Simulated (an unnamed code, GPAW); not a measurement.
## Ba3TiO (model structure): convergence and level of theory in optics

Settings are changed, step by step, from a base run on Ba3TiO (model structure). The structure is a model built here, which may or may not match a known phase. It was built so: All Sn replaced by Ti and Sr replaced by Ba in the Pm-3m structure of Sr3SnO. The cell is first relaxed with the unnamed code.

Main program and level: GPAW 26.7.0; DFT, PBE, plane-wave PAW (GPAW data sets), scalar-relativistic, RPA, optical limit.

### Step 1. Set-up

Symmetry: Pm-3m, No. 221, cubic system. The conventional cell has a = 5.592 Å, b = 5.592 Å, c = 5.592 Å, α = 90.00°, β = 90.00°, γ = 90.00°. Nearest to Ba lie 2 O at 2.80 Å. Ti has 12 Ba at 3.95 Å nearest. O has 6 Ba at 2.80 Å nearest. All Sn replaced by Ti and Sr replaced by Ba in the Pm-3m structure of Sr3SnO. Farther neighbours and most contacts between anions are not listed.

Coordinates:

```cif
data_structure
_symmetry_space_group_name_H-M 'Pm-3m'
_symmetry_Int_Tables_number 221
_cell_length_a 5.5925
_cell_length_b 5.5925
_cell_length_c 5.5925
_cell_angle_alpha 90.000
_cell_angle_beta 90.000
_cell_angle_gamma 90.000
_cell_volume 174.91
loop_
_atom_site_label
_atom_site_type_symbol
_atom_site_symmetry_multiplicity
_atom_site_Wyckoff_symbol
_atom_site_fract_x
_atom_site_fract_y
_atom_site_fract_z
_atom_site_occupancy
Ba1 Ba 3 c 0.50000 0.50000 0.00000 1
Ti1 Ti 1 a 0.00000 0.00000 0.00000 1
O1 O 1 b 0.50000 0.50000 0.50000 1
```

### Step 2. Relaxation

Spectra hang on bond lengths, so the cell is first brought to its minimum.

This step: DFT, PBE, plane-wave PAW, default files, scalar-relativistic, relaxation (unnamed code).

File input.yaml:

```yaml
crystal:
  lattice:
    - [5.59246582, 0.0, 0.0]
    - [0.0, 5.59246582, 0.0]
    - [0.0, 0.0, 5.59246582]
  atoms:
    - { symbol: Ba, position: [0.5, 0.5, 0.0] }
    - { symbol: Ba, position: [0.5, 0.0, 0.5] }
    - { symbol: Ba, position: [0.0, 0.5, 0.5] }
    - { symbol: Ti, position: [0.0, 0.0, 0.0] }
    - { symbol: O, position: [0.5, 0.5, 0.5] }
kpoints:
  mp_grid: { grid: [4, 4, 4] }
scf:
  occupations: { method: fermi_dirac, width: 0.05 }
hamiltonian:
  xc: pbe
output:
  forces: true
  stress: true
relax:
  f_tol: 0.02
  max_steps: 50
  cell: {}
```

On the command line:

```sh
$ dft run input.yaml --threads 1 --pin off --max-ram 4096MiB --backend cpu --events-out ev --progress --plain --runs-dir out
```

Numbers of over 12 decimals in the logs are rounded to 6 here.

The log of the run:

```text
Engine: dft, x86_64-unknown-linux-gnu
Pseudopotentials: kind: paw
Pseudopotential: Ba, paw, valence charge 10, recommended cutoff 420 eV (normal), Ba.paw
Pseudopotential: Ti, paw, valence charge 12, recommended cutoff 420 eV (normal), Ti.paw
Pseudopotential: O, paw, valence charge 6, recommended cutoff 420 eV (normal), O.paw
Functional definition: PBE
  parameter kappa = 0.804
[...]
F+E_penalty+E_count = -20915.76251318 eV   max|allowed force component| = 3.865e-30 eV/Å   (the final SCF, on the basis selected at the relaxed cell)
  cell:  # Å, volume = 164.0430 Å³
    - [5.474182, 0, 0]
    - [0, 5.474182, 0.0]
    - [0, 0.0, 5.474182]
  atoms:
    - { symbol: Ba, position: [0.5, 0.5, 0] }
    - { symbol: Ba, position: [0.5, 0, 0.5] }
    - { symbol: Ba, position: [0, 0.5, 0.5] }
    - { symbol: Ti, position: [0, 0, 0] }
    - { symbol: O, position: [0.5, 0.5, 0.5] }
[key lines of the parts left out:]
SCF converged after 6 iterations
Free energy (F): -20915.762513 eV
Fermi energy:    8.638097 eV
P = ⅓ Tr σ = 0.0044 GPa (0.044 kbar)
```

It took 22 s on 1 thread of Intel Xeon Platinum 8259CL at 2.50GHz (Skylake/Cascade Lake), shared host; peak memory 0.5 GiB.

Step by step:

| step | energy less that of the first step (eV) | largest force component (eV/Å) | pressure (GPa) | volume (Å³) |
| --- | --- | --- | --- | --- |
| 1 | 0.0000 | 0.0000 | -1.61 | 174.91 |
| 2 | -0.0603 | 0.0000 | -0.04 | 164.53 |
| 3* | -0.0569 | 0.0000 | -0.08 | 164.53 |
| 4 | -0.0572 | 0.0000 | 0.01 | 164.04 |
| 5* | -0.0570 | 0.0000 | 0.00 | 164.04 |

Relaxation steps marked * repeat the geometry before them on a plane-wave basis chosen anew for their cell, so energy and pressure can jump there.

The run keeps the 48 symmetry operations that it works with, so distortions that break them were not tested.

| conventional cell, symmetrised | before | after | change |
| --- | --- | --- | --- |
| a (Å) | 5.592 | 5.474 | -2.1 % |
| b (Å) | 5.592 | 5.474 | -2.1 % |
| c (Å) | 5.592 | 5.474 | -2.1 % |
| volume (Å³/atom) | 34.98 | 32.81 | -6.2 % |

The relaxed structure:

```xyz
5
Lattice="5.4742 0.0000 0.0000 0.0000 5.4742 0.0000 0.0000 0.0000 5.4742" Properties=species:S:1:pos:R:3 pbc="T T T"
Ba    2.7371    2.7371    0.0000
Ba    2.7371    0.0000    2.7371
Ba    0.0000    2.7371    2.7371
Ti    0.0000    0.0000    0.0000
O     2.7371    2.7371    2.7371
```

The relaxation ends with a pressure of 0.00 GPa.

### Step 3. Ground state

The self-consistent density comes first; it also tells whether there is a gap, which decides the occupations and the need for a Drude term.

This step: DFT, PBE, plane-wave PAW (GPAW data sets), scalar-relativistic, ground state (GPAW 26.7.0).

File gs.py:

```python
from ase import Atoms
from ase.dft.bandgap import bandgap
from gpaw import GPAW, PW, FermiDirac

atoms = Atoms(['Ba', 'Ba', 'Ba', 'Ti', 'O'],
              cell=[[5.474181970300, 0.000000000000, 0.000000000000],
                    [0.000000000000, 5.474181970300, 0.000000000000],
                    [0.000000000000, 0.000000000000, 5.474181970300]],
              scaled_positions=[[0.500000000000, 0.500000000000, 1.000000000000],
                                [0.500000000000, 0.000000000000, 0.500000000000],
                                [1.000000000000, 0.500000000000, 0.500000000000],
                                [0.000000000000, 0.000000000000, 0.000000000000],
                                [0.500000000000, 0.500000000000, 0.500000000000]],
              pbc=[True, True, True])
atoms.calc = GPAW(mode=PW(500), xc='PBE', kpts={'size': (4, 4, 4), 'gamma': True},
                  occupations=FermiDirac(0.05), maxiter=150, txt='gs.txt')
print('energy (eV)', atoms.get_potential_energy())
print('Fermi level (eV)', atoms.calc.get_fermi_level())
print('valence electrons', atoms.calc.get_number_of_electrons())
print('gap (eV)', bandgap(atoms.calc, output=None)[0])
print('direct gap (eV)', bandgap(atoms.calc, direct=True, output=None)[0])
atoms.calc.write('gs.gpw')
```

On the command line:

```sh
$ OMP_NUM_THREADS=1 python gs.py
```

The log of the run:

```text
__  _  _
 | _ |_)|_||  |
 |__||  | ||/\| - 26.7.0

Versions:
  Python: 3.12.14
  ASE:    3.29.0
  Numpy:  2.5.5
  Scipy:  1.18.1
  Libxc:  7.0.0

Input parameters:
  mode=PW(ecut=500.0),
  kpts=MonkhorstPack(size=(4, 4, 4), gamma=True),
  maxiter=150,
  occupations=Occupations(name='fermi-dirac', width=0.05, fixmagmom=False),
  xc=XC(name='PBE')

Diagonalizing LCAO Hamiltonian
Converting LCAO to pw mode
[...]
| band index |      eig [eV] | occ [0-2] |
|          0 |       -50.289 |     2.000 |
|        ... |               |           |
|         18 |         5.056 |     2.000 |
|         19 |         5.056 |     2.000 |
[...]
|         30 |         9.915 |     0.000 |
|         31 |         9.915 |     0.000 |

No gap
No difference between direct/indirect transitions

--- standard output ---
energy (eV) -19.351367
Fermi level (eV) 7.120390
valence electrons 48.0
gap (eV) 0.0
direct gap (eV) 0.0
[key lines of the parts left out:]
Converged in 19 steps
Free energy:     -19.401211
dipole moment: (15.822460, -50.474627, 15.822460)  # |e|*Ang
```

This run has no spin polarisation, although Ti can carry a moment.

This step gave:

| Item | Value |
| --- | --- |
| energy | -19.35 eV |
| Fermi energy | 7.120 eV |
| electrons | 48 |

There are states at the Fermi level within the smearing, so the occupations stay smeared and the carriers get a Drude term.

### Step 4. Bands for the response

The response needs many more empty bands than the density does.

This step: DFT, PBE, plane-wave PAW (GPAW data sets), scalar-relativistic, bands at fixed density (GPAW 26.7.0).

File nscf.py:

```python
from ase.dft.bandgap import bandgap
from gpaw import GPAW, FermiDirac

calc = GPAW('gs.gpw').fixed_density(kpts={'size': (6, 6, 6), 'gamma': True}, nbands=83, convergence={'bands': 77},
                                    occupations=FermiDirac(0.05), txt='nscf.txt')
print('gap (eV)', bandgap(calc, output=None)[0])
print('direct gap (eV)', bandgap(calc, direct=True, output=None)[0])
print('top band over the Fermi level (eV)', min(calc.get_eigenvalues(kpt=k)[76] for k in range(len(calc.get_ibz_k_points()))) - calc.get_fermi_level())
calc.write('full.gpw', mode='all')
```

On the command line:

```sh
$ OMP_NUM_THREADS=1 python nscf.py
```

The log of the run:

```text
Diagonalizing LCAO Hamiltonian
Converting LCAO to pw mode
convergence criteria:
- Maximum integral of absolute [eigenst]ate change: 4e-08 eV^2 / valence electron
maximum number of iterations: 150

SCF iterations
|iter     |      energy | eigst |  dens |
|iter:   1||             | +3.48 |       |
|iter:   2||             | +2.28 |       |
|iter:   3||             | +1.35 |       |
[...]
|iter:  17||             | -6.97 |       |
|iter:  18||             | -7.38 |       |
|iter:  19||             | -7.71c|       |
SCF steps: 19
  __  _  _
 | _ |_)|_||  |
 |__||  | ||/\| - 26.7.0

Versions:
  Python: 3.12.14
  ASE:    3.29.0
  Numpy:  2.5.5
  Scipy:  1.18.1
  Libxc:  7.0.0

Input parameters:
  mode=PW(ecut=500.0),
  convergence={'bands': 77},
  gpts=array([30, 30, 30]),
  kpts=MonkhorstPack(size=(6, 6, 6), gamma=True),
  maxiter=150,
  nbands=83,
  occupations=Occupations(name='fermi-dirac', width=0.05, fixmagmom=False),
  parallel={},
  xc=XC(name='PBE')

--- standard output ---
gap (eV) 0.0
direct gap (eV) 0.0
top band over the Fermi level (eV) 18.784115
```

### Step 5. Dielectric function, RPA

Local fields let the induced charge screen the field inside the cell, which as a rule lowers ε, most along directions where the density is uneven.

This step: DFT, PBE, plane-wave PAW (GPAW data sets), scalar-relativistic, RPA, optical limit (GPAW 26.7.0).

File df.py:

```python
from gpaw.response.df import DielectricFunction

df = DielectricFunction('full.gpw', frequencies={'type': 'nonlinear', 'domega0': 0.03, 'omega2': 8},
                        ecut=50,
                        eta=0.15,
                        nbands=77,
                        rate=0.05,
                        txt='df.txt')
for direction in ['x']:
    df.get_dielectric_function(xc='RPA', direction=direction, filename=f'df_{direction}.csv')
```

On the command line:

```sh
$ OMP_NUM_THREADS=1 python df.py
```

The log of the run:

```text
Using integrator: PointIntegrator
NonLinearFrequencyDescriptor(from 0.000 to 77.986 eV, 517 points)
Nonperiodic BCs:  [False False False]
Using integrator: PointIntegrator
NonLinearFrequencyDescriptor(from 0.000 to 77.986 eV, 517 points)
Nonperiodic BCs:  [False False False]
Using integrator: PointIntegrator

Calculating chi0 body with:
    Ground state adapter containing:
    Number of spins: 1
    Number of kpoints: 216
    Number of irreducible kpoints: 20
    Number of completely occupied states: 21
    Number of partially occupied states: 29

[...]
Integral kind: spectral function wings

Calculating drude chi0 with:
    Number of frequency points:517
    Plasma frequency decay rate: 0.05 eV

    Ground state adapter containing:
    Number of spins: 1
    Number of kpoints: 216
    Number of irreducible kpoints: 20
    Number of completely occupied states: 21
    Number of partially occupied states: 29

Symmetries of q_c:
    Direct symmetries (Uq -> q): 48
    Indirect symmetries (TUq -> q): 0
In total 48 allowed symmetries.

20 groups of equivalent kpoints. 90.740741% reduction.

Integral kind: intraband
Plasma frequency:
[[2.39+0.j 0.  -0.j 0.  +0.j]
 [0.  -0.j 2.39+0.j 0.  +0.j]
 [0.  +0.j 0.  +0.j 2.39+0.j]]
```

This step gave:

| Property | Result |
| --- | --- |
| centre of weight of the strongest loss peak in the window | 9.604 eV |

Sum at mesh points, not converged in k. Im ε, E ∥ x against photon energy; read off at these points:

```csv
photon energy (eV),"Im ε, E ∥ x"
0.5,58.5
1.0,27.4
1.5,17.0
2.0,7.49
2.5,6.70
3.0,3.90
3.5,3.52
4.0,2.85
4.5,2.35
5.0,2.83
5.5,2.36
6.0,2.14
6.5,2.28
7.0,1.64
7.5,1.86
8.0,1.78
8.5,1.24
9.0,0.819
9.5,0.812
10.0,0.680
10.5,0.609
11.0,0.453
11.5,0.513
12.0,0.626
12.5,0.695
13.0,0.781
13.5,0.560
14.0,0.662
14.5,0.731
```

### Step 6. ALDA kernel

ALDA on top of RPA lets exchange and correlation respond too.

This step: DFT, PBE, plane-wave PAW (GPAW data sets), scalar-relativistic, linear-response TDDFT with the ALDA kernel, optical limit (GPAW 26.7.0).

df.py, as its differences from that of step 5:

```diff
@@ -9,2 +9,2 @@
 for direction in ['x']:
-    df.get_dielectric_function(xc='RPA', direction=direction, filename=f'df_{direction}.csv')
+    df.get_dielectric_function(xc='ALDA', direction=direction, filename=f'df_{direction}.csv')
```

On the command line:

```sh
$ OMP_NUM_THREADS=1 python df.py
```

The log of the run:

```text
Using integrator: PointIntegrator
NonLinearFrequencyDescriptor(from 0.000 to 77.986 eV, 517 points)
Nonperiodic BCs:  [False False False]
Using integrator: PointIntegrator
NonLinearFrequencyDescriptor(from 0.000 to 77.986 eV, 517 points)
Nonperiodic BCs:  [False False False]
Using integrator: PointIntegrator

Calculating chi0 body with:
    Ground state adapter containing:
    Number of spins: 1
    Number of kpoints: 216
    Number of irreducible kpoints: 20
    Number of completely occupied states: 21
    Number of partially occupied states: 29

[...]
Integral kind: spectral function wings

Calculating drude chi0 with:
    Number of frequency points:517
    Plasma frequency decay rate: 0.05 eV

    Ground state adapter containing:
    Number of spins: 1
    Number of kpoints: 216
    Number of irreducible kpoints: 20
    Number of completely occupied states: 21
    Number of partially occupied states: 29

Symmetries of q_c:
    Direct symmetries (Uq -> q): 48
    Indirect symmetries (TUq -> q): 0
In total 48 allowed symmetries.

20 groups of equivalent kpoints. 90.740741% reduction.

Integral kind: intraband
Plasma frequency:
[[2.39+0.j 0.  +0.j 0.  +0.j]
 [0.  +0.j 2.39+0.j 0.  +0.j]
 [0.  +0.j 0.  +0.j 2.39+0.j]]
```

This step gave:

| Item | Value |
| --- | --- |
| centre of weight of the strongest loss peak in the window | 9.551 eV |

The runs together. Im ε against photon energy; read off at these points:

```csv
photon energy (eV),base run,ALDA kernel
0.5,58.5,59.6
1.0,27.4,27.7
1.5,17.0,16.4
2.0,7.49,7.44
2.5,6.70,6.82
3.0,3.90,3.98
3.5,3.52,3.66
4.0,2.85,2.97
4.5,2.35,2.47
5.0,2.83,2.96
5.5,2.36,2.38
6.0,2.14,2.15
6.5,2.28,2.35
7.0,1.64,1.66
7.5,1.86,1.84
8.0,1.78,1.80
8.5,1.24,1.24
9.0,0.819,0.833
9.5,0.812,0.838
10.0,0.680,0.692
10.5,0.609,0.609
11.0,0.453,0.442
11.5,0.513,0.512
12.0,0.626,0.628
12.5,0.695,0.691
13.0,0.781,0.781
13.5,0.560,0.607
14.0,0.662,0.761
14.5,0.731,0.877
```

The centre of weight of the strongest loss peak goes from 9.60 to 9.55 eV.

### Step 7. Local-field cutoff, 130 eV

The size of the dielectric matrix is changed.

This step: DFT, PBE, plane-wave PAW (GPAW data sets), scalar-relativistic, RPA, optical limit (GPAW 26.7.0).

File df.py:

```python
from gpaw.response.df import DielectricFunction

df = DielectricFunction('full.gpw', frequencies={'type': 'nonlinear', 'domega0': 0.03, 'omega2': 8},
                        ecut=130,
                        eta=0.15,
                        nbands=77,
                        rate=0.05,
                        txt='df.txt')
for direction in ['x']:
    df.get_dielectric_function(xc='RPA', direction=direction, filename=f'df_{direction}.csv')
```

On the command line:

```sh
$ OMP_NUM_THREADS=1 python df.py
```

The log of the run:

```text
Using integrator: PointIntegrator
NonLinearFrequencyDescriptor(from 0.000 to 77.986 eV, 517 points)
Nonperiodic BCs:  [False False False]
Using integrator: PointIntegrator
NonLinearFrequencyDescriptor(from 0.000 to 77.986 eV, 517 points)
Nonperiodic BCs:  [False False False]
Using integrator: PointIntegrator

Calculating chi0 body with:
    Ground state adapter containing:
    Number of spins: 1
    Number of kpoints: 216
    Number of irreducible kpoints: 20
    Number of completely occupied states: 21
    Number of partially occupied states: 29

[...]
Integral kind: spectral function wings

Calculating drude chi0 with:
    Number of frequency points:517
    Plasma frequency decay rate: 0.05 eV

    Ground state adapter containing:
    Number of spins: 1
    Number of kpoints: 216
    Number of irreducible kpoints: 20
    Number of completely occupied states: 21
    Number of partially occupied states: 29

Symmetries of q_c:
    Direct symmetries (Uq -> q): 48
    Indirect symmetries (TUq -> q): 0
In total 48 allowed symmetries.

20 groups of equivalent kpoints. 90.740741% reduction.

Integral kind: intraband
Plasma frequency:
[[2.39+0.j 0.  +0.j 0.  +0.j]
 [0.  +0.j 2.39+0.j 0.  +0.j]
 [0.  +0.j 0.  +0.j 2.39+0.j]]
```

This step gave:

| Quantity | Value |
| --- | --- |
| centre of weight of the strongest loss peak in the window | 9.669 eV |

The runs together. Im ε against photon energy; read off at these points:

| photon energy (eV) | base run | local-field cutoff, 130 eV |
| --- | --- | --- |
| 0.5 | 58.5 | 57.7 |
| 1.0 | 27.4 | 26.5 |
| 1.5 | 17.0 | 17.3 |
| 2.0 | 7.49 | 7.61 |
| 2.5 | 6.70 | 6.72 |
| 3.0 | 3.90 | 3.89 |
| 3.5 | 3.52 | 3.51 |
| 4.0 | 2.85 | 2.85 |
| 4.5 | 2.35 | 2.34 |
| 5.0 | 2.83 | 2.79 |
| 5.5 | 2.36 | 2.31 |
| 6.0 | 2.14 | 2.03 |
| 6.5 | 2.28 | 2.10 |
| 7.0 | 1.64 | 1.57 |
| 7.5 | 1.86 | 1.94 |
| 8.0 | 1.78 | 1.81 |
| 8.5 | 1.24 | 1.33 |
| 9.0 | 0.819 | 0.845 |
| 9.5 | 0.812 | 0.829 |
| 10.0 | 0.680 | 0.687 |
| 10.5 | 0.609 | 0.617 |
| 11.0 | 0.453 | 0.455 |
| 11.5 | 0.513 | 0.510 |
| 12.0 | 0.626 | 0.626 |
| 12.5 | 0.695 | 0.695 |
| 13.0 | 0.781 | 0.783 |
| 13.5 | 0.560 | 0.562 |
| 14.0 | 0.662 | 0.656 |
| 14.5 | 0.731 | 0.718 |

The centre of weight of the strongest loss peak goes from 9.60 to 9.67 eV.

[end of part 1 of 2]

[Machine, clock and banner lines and Python warnings are left out of the logs.]

[Logs are printed without paths, hosts, clocks, repeated set-up lines and the standing remarks that a program may print on its own settings, such as how far it seeks lower states.]

[Hosts, paths, dates, database ids (printed as entryN), source tags and the programs' standing remarks are cut or masked in the printed files.]
